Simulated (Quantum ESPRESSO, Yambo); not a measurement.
# BaO2 (Cmmm): bands and cutoff in G0W0 with Yambo, part 2 of 2

Aim: raise bands and screening cutoff together for BaO2 (Cmmm) and follow gap.

Quantum ESPRESSO 7.5 and Yambo 5.3.0; LDA and many-body steps on it, plane waves. Known limits of the many-body steps: not at the basis limit; no spin-orbit coupling; coarse k mesh.

So far. Step 2 (Empty states on the mesh, 4×4×4 mesh, 178 bands): On this mesh the gap is 2.208 eV. Step 4 (31 bands, 61.2 eV): The gap on the mesh goes from 2.21 eV to 4.35 eV, a correction of +2.15 eV.

## Step 5: 79 bands, 115.6 eV

Level of this step: G0W0 on LDA, plane waves, norm-conserving pseudopotentials (Yambo).

gw2.in

```
HF_and_locXC
gw0
dyson
ppa
em1d
rim_cut
RandQpts= 1000000
RandGvec= 1 RL
EXXRLvcs= 72 Ry
VXCRLvcs= 288 Ry
Chimod= "HARTREE"
% BndsRnXp
 1 | 79 |
%
NGsBlkXp= 8.5 Ry
% LongDrXp
 1 | 1 | 1 |
%
% GbndRnge
 1 | 79 |
%
DysSolver= "n"
ExtendOut
PPAPntXp= 27.21138 eV
% QPkrange
 21 | 21 | 10 | 13 |
 1 | 1 | 10 | 13 |
%
```

Run with:

```
$ OMP_NUM_THREADS=1 mpirun -n 4 yambo -F gw2.in -J gw2 -C gw2 > gw2.log
```

The program printed:

```text
 Yambo, version 5.3.0

 [02] CORE Variables Setup
 =========================

  [... cell, symmetries and grids as in the set-up ...]

  [02.05] Energies & Occupations
  ==============================

  [X] === General ===
  [X] Electronic Temperature                        :  0.000000  0.000000 [eV K]
  [X] Bosonic    Temperature                        :  0.000000  0.000000 [eV K]
  [X] Finite Temperature mode                       : no
  [X] El. density                                   :  0.39123E+24 [cm-3]
  [X] Fermi Level                                   :  6.955501 [eV]

  [X] === Gaps and Widths ===
  [X] Conduction Band Min                           :  2.207563 [eV]
  [X] Valence Band Max                              :  0.000000 [eV]
  [X] Filled Bands                                  :  11
  [X] Empty Bands                                   :   12  178
  [X] Direct Gap                                    :  2.352642 [eV]
  [X] Direct Gap localized at k                     :  1
  [X] Indirect Gap                                  :  2.207563 [eV]
  [X] Indirect Gap between kpts                     :  21   1
  [X] Last valence band width                       :  1.303748 [eV]
  [X] 1st conduction band width                     :  1.787294 [eV]

 [03] Transferred momenta grid and indexing
 ==========================================

 IBZ Q-points                                      :  21
 BZ  Q-points                                      :   64

 K/Q-points units:
 rlu = crystal or reduced units; cc = cartesian coordinates; iku = interal k-units

 Q [ 1]         [rlu]:  0.000000  0.000000  0.000000
 Q [ 2]         [rlu]:  0.000000  0.000000  0.250000
 Q [ 3]         [rlu]:  0.000000  0.000000 -0.500000
[...]
[Hartree-Fock] Finite Temperature mode            : no
  [Hartree-Fock] El. density                        :  0.39123E+24 [cm-3]
  [Hartree-Fock] Fermi Level                        :  6.955501 [eV]

  [Hartree-Fock] === Gaps and Widths ===
  [Hartree-Fock] Conduction Band Min                :  2.328973 [eV]
  [Hartree-Fock] Valence Band Max                   : -0.110194 [eV]
  [Hartree-Fock] Filled Bands                       :  11
  [Hartree-Fock] Empty Bands                        :   12  178
  [Hartree-Fock] Direct Gap                         :  2.631655 [eV]
  [Hartree-Fock] Direct Gap localized at k          :  19
  [Hartree-Fock] Indirect Gap                       :  2.439168 [eV]
  [Hartree-Fock] Indirect Gap between kpts          :  20  16
  [Hartree-Fock] Last valence band width            :  5.675259 [eV]
  [Hartree-Fock] 1st conduction band width          :  5.481711 [eV]

 [08] Dyson equation: Newton solver
 ==================================

  [08.01] G0W0 (W PPA)
  ====================

  [  GW  ] Bands range     :    1   79
  [GW/PPA] G damping       :  0.100000 [eV]

  QP @ state[ 1 ] K range:  1  1
  QP @ state[ 1 ] b range:  10  13
  QP @ state[ 2 ] K range:  21  21
  QP @ state[ 2 ] b range:  10  13

   Sc/G bands                                       :    1   79
   Sc/G damping                                     :  0.100000 ev
   Sc bands terminator                              : no
   Sx RL components                                 :   3923

   QP @ state[ 1 ] K range                          :  1  1
   QP @ state[ 1 ] b range                          :  10  13
   QP @ state[ 2 ] K range                          :  21  21
   QP @ state[ 2 ] b range                          :  10  13
   GF energies kind                                 : Slater exchange(X)+Perdew & Wang(C)
   GF WF`s kind                                     : Slater exchange(X)+Perdew & Wang(C)
   Xs energies kind                                 : Slater exchange(X)+Perdew & Wang(C)
   Xs WF`s kind                                     : Slater exchange(X)+Perdew & Wang(C)

 [11] Game Over & Game summary
```

This step gave:

```
G0W0 gap on the points computed              : 4.027 eV
starting gap on the mesh                     : 2.208 eV
k of the valence top                         : -0.5, -0.5, -0.5
k of the conduction bottom                   : 0, 0, 0
least direct G0W0 gap on the computed points : 4.204 eV
Z at the valence top                         : 0.7740
Z at the conduction bottom                   : 0.8569
```

Against G0W0 in Yambo (4×4×4 mesh, 31 bands, screening to 61.2 eV, Godby-Needs plasmon pole), the gap moves by −0.327 eV.

## Step 6: 178 bands, 176.9 eV

gw3.in, as its differences from gw2.in of step 5:

```diff
@@ -12,5 +12,5 @@
 % BndsRnXp
- 1 | 79 |
+ 1 | 178 |
 %
-NGsBlkXp= 8.5 Ry
+NGsBlkXp= 13 Ry
 % LongDrXp
@@ -19,3 +19,3 @@
 % GbndRnge
- 1 | 79 |
+ 1 | 178 |
 %
```

Run with:

```
$ OMP_NUM_THREADS=1 mpirun -n 4 yambo -F gw3.in -J gw3 -C gw3 > gw3.log
```

The program printed:

```text
 Yambo, version 5.3.0

 [02] CORE Variables Setup
 =========================

  [... cell, symmetries and grids as in the set-up ...]

  [02.05] Energies & Occupations
  ==============================

  [X] === General ===
  [X] Electronic Temperature                        :  0.000000  0.000000 [eV K]
  [X] Bosonic    Temperature                        :  0.000000  0.000000 [eV K]
  [X] Finite Temperature mode                       : no
  [X] El. density                                   :  0.39123E+24 [cm-3]
[...]
Sx RL components                                 :   3923

   QP @ state[ 1 ] K range                          :  1  1
   QP @ state[ 1 ] b range                          :  10  13
   QP @ state[ 2 ] K range                          :  21  21
   QP @ state[ 2 ] b range                          :  10  13
   GF energies kind                                 : Slater exchange(X)+Perdew & Wang(C)
   GF WF`s kind                                     : Slater exchange(X)+Perdew & Wang(C)
   Xs energies kind                                 : Slater exchange(X)+Perdew & Wang(C)
   Xs WF`s kind                                     : Slater exchange(X)+Perdew & Wang(C)

 [11] Game Over & Game summary
```

This step gave:

* G0W0 gap on the points computed: 4.117 eV
* starting gap on the mesh: 2.208 eV
* k of the valence top: -0.5, -0.5, -0.5
* k of the conduction bottom: 0, 0, 0
* least direct G0W0 gap on the computed points: 4.294 eV

Against G0W0 in Yambo (4×4×4 mesh, 79 bands, screening to 115.6 eV, Godby-Needs plasmon pole), the gap moves by +0.091 eV.

## Step 7: Side by side

```tsv
run	mesh	bands	screening cutoff (eV)	DFT gap (eV)	gap on the mesh (eV)	direct (eV)
31 bands, 61.2 eV	4×4×4	31	61.2	2.208	4.353	4.582
79 bands, 115.6 eV	4×4×4	79	115.6	2.208	4.027	4.204
178 bands, 176.9 eV	4×4×4	178	176.9	2.208	4.117	4.294
```

## Step 8: Summary of results

```
31 bands, 61.2 eV   : 4.353 eV
79 bands, 115.6 eV  : 4.027 eV
178 bands, 176.9 eV : 4.117 eV
known limits        : not at the basis limit; no spin-orbit coupling; coarse k mesh
```

What this shows: From the first rung to the last the gap moves by −0.24 eV. The gap turns back along the series, so no limit is drawn from it. In the G0W0 runs levels were corrected at 2 k points alone, so a gap called «on the mesh» is the least over those, and an edge elsewhere would be missed. The 4×4×4 mesh is coarse for this cell, which bears on the long-range parts of exchange and screening. The many-body steps are scalar-relativistic: spin-orbit coupling is not in them.

[Paths, hosts, dates, memory and timing lines, banners, echoed tables and standing remarks are left out of the program output.]

[Logs are printed without paths, hosts, clocks, repeated set-up lines and the standing remarks that a program may print on its own settings, such as how far it seeks lower states.]

[Runs of the session that timed out or met a known fault of the program may be left out.]

[Hosts, paths, dates, database ids (printed as entryN), source tags and the programs' standing remarks are cut or masked in the printed files.]
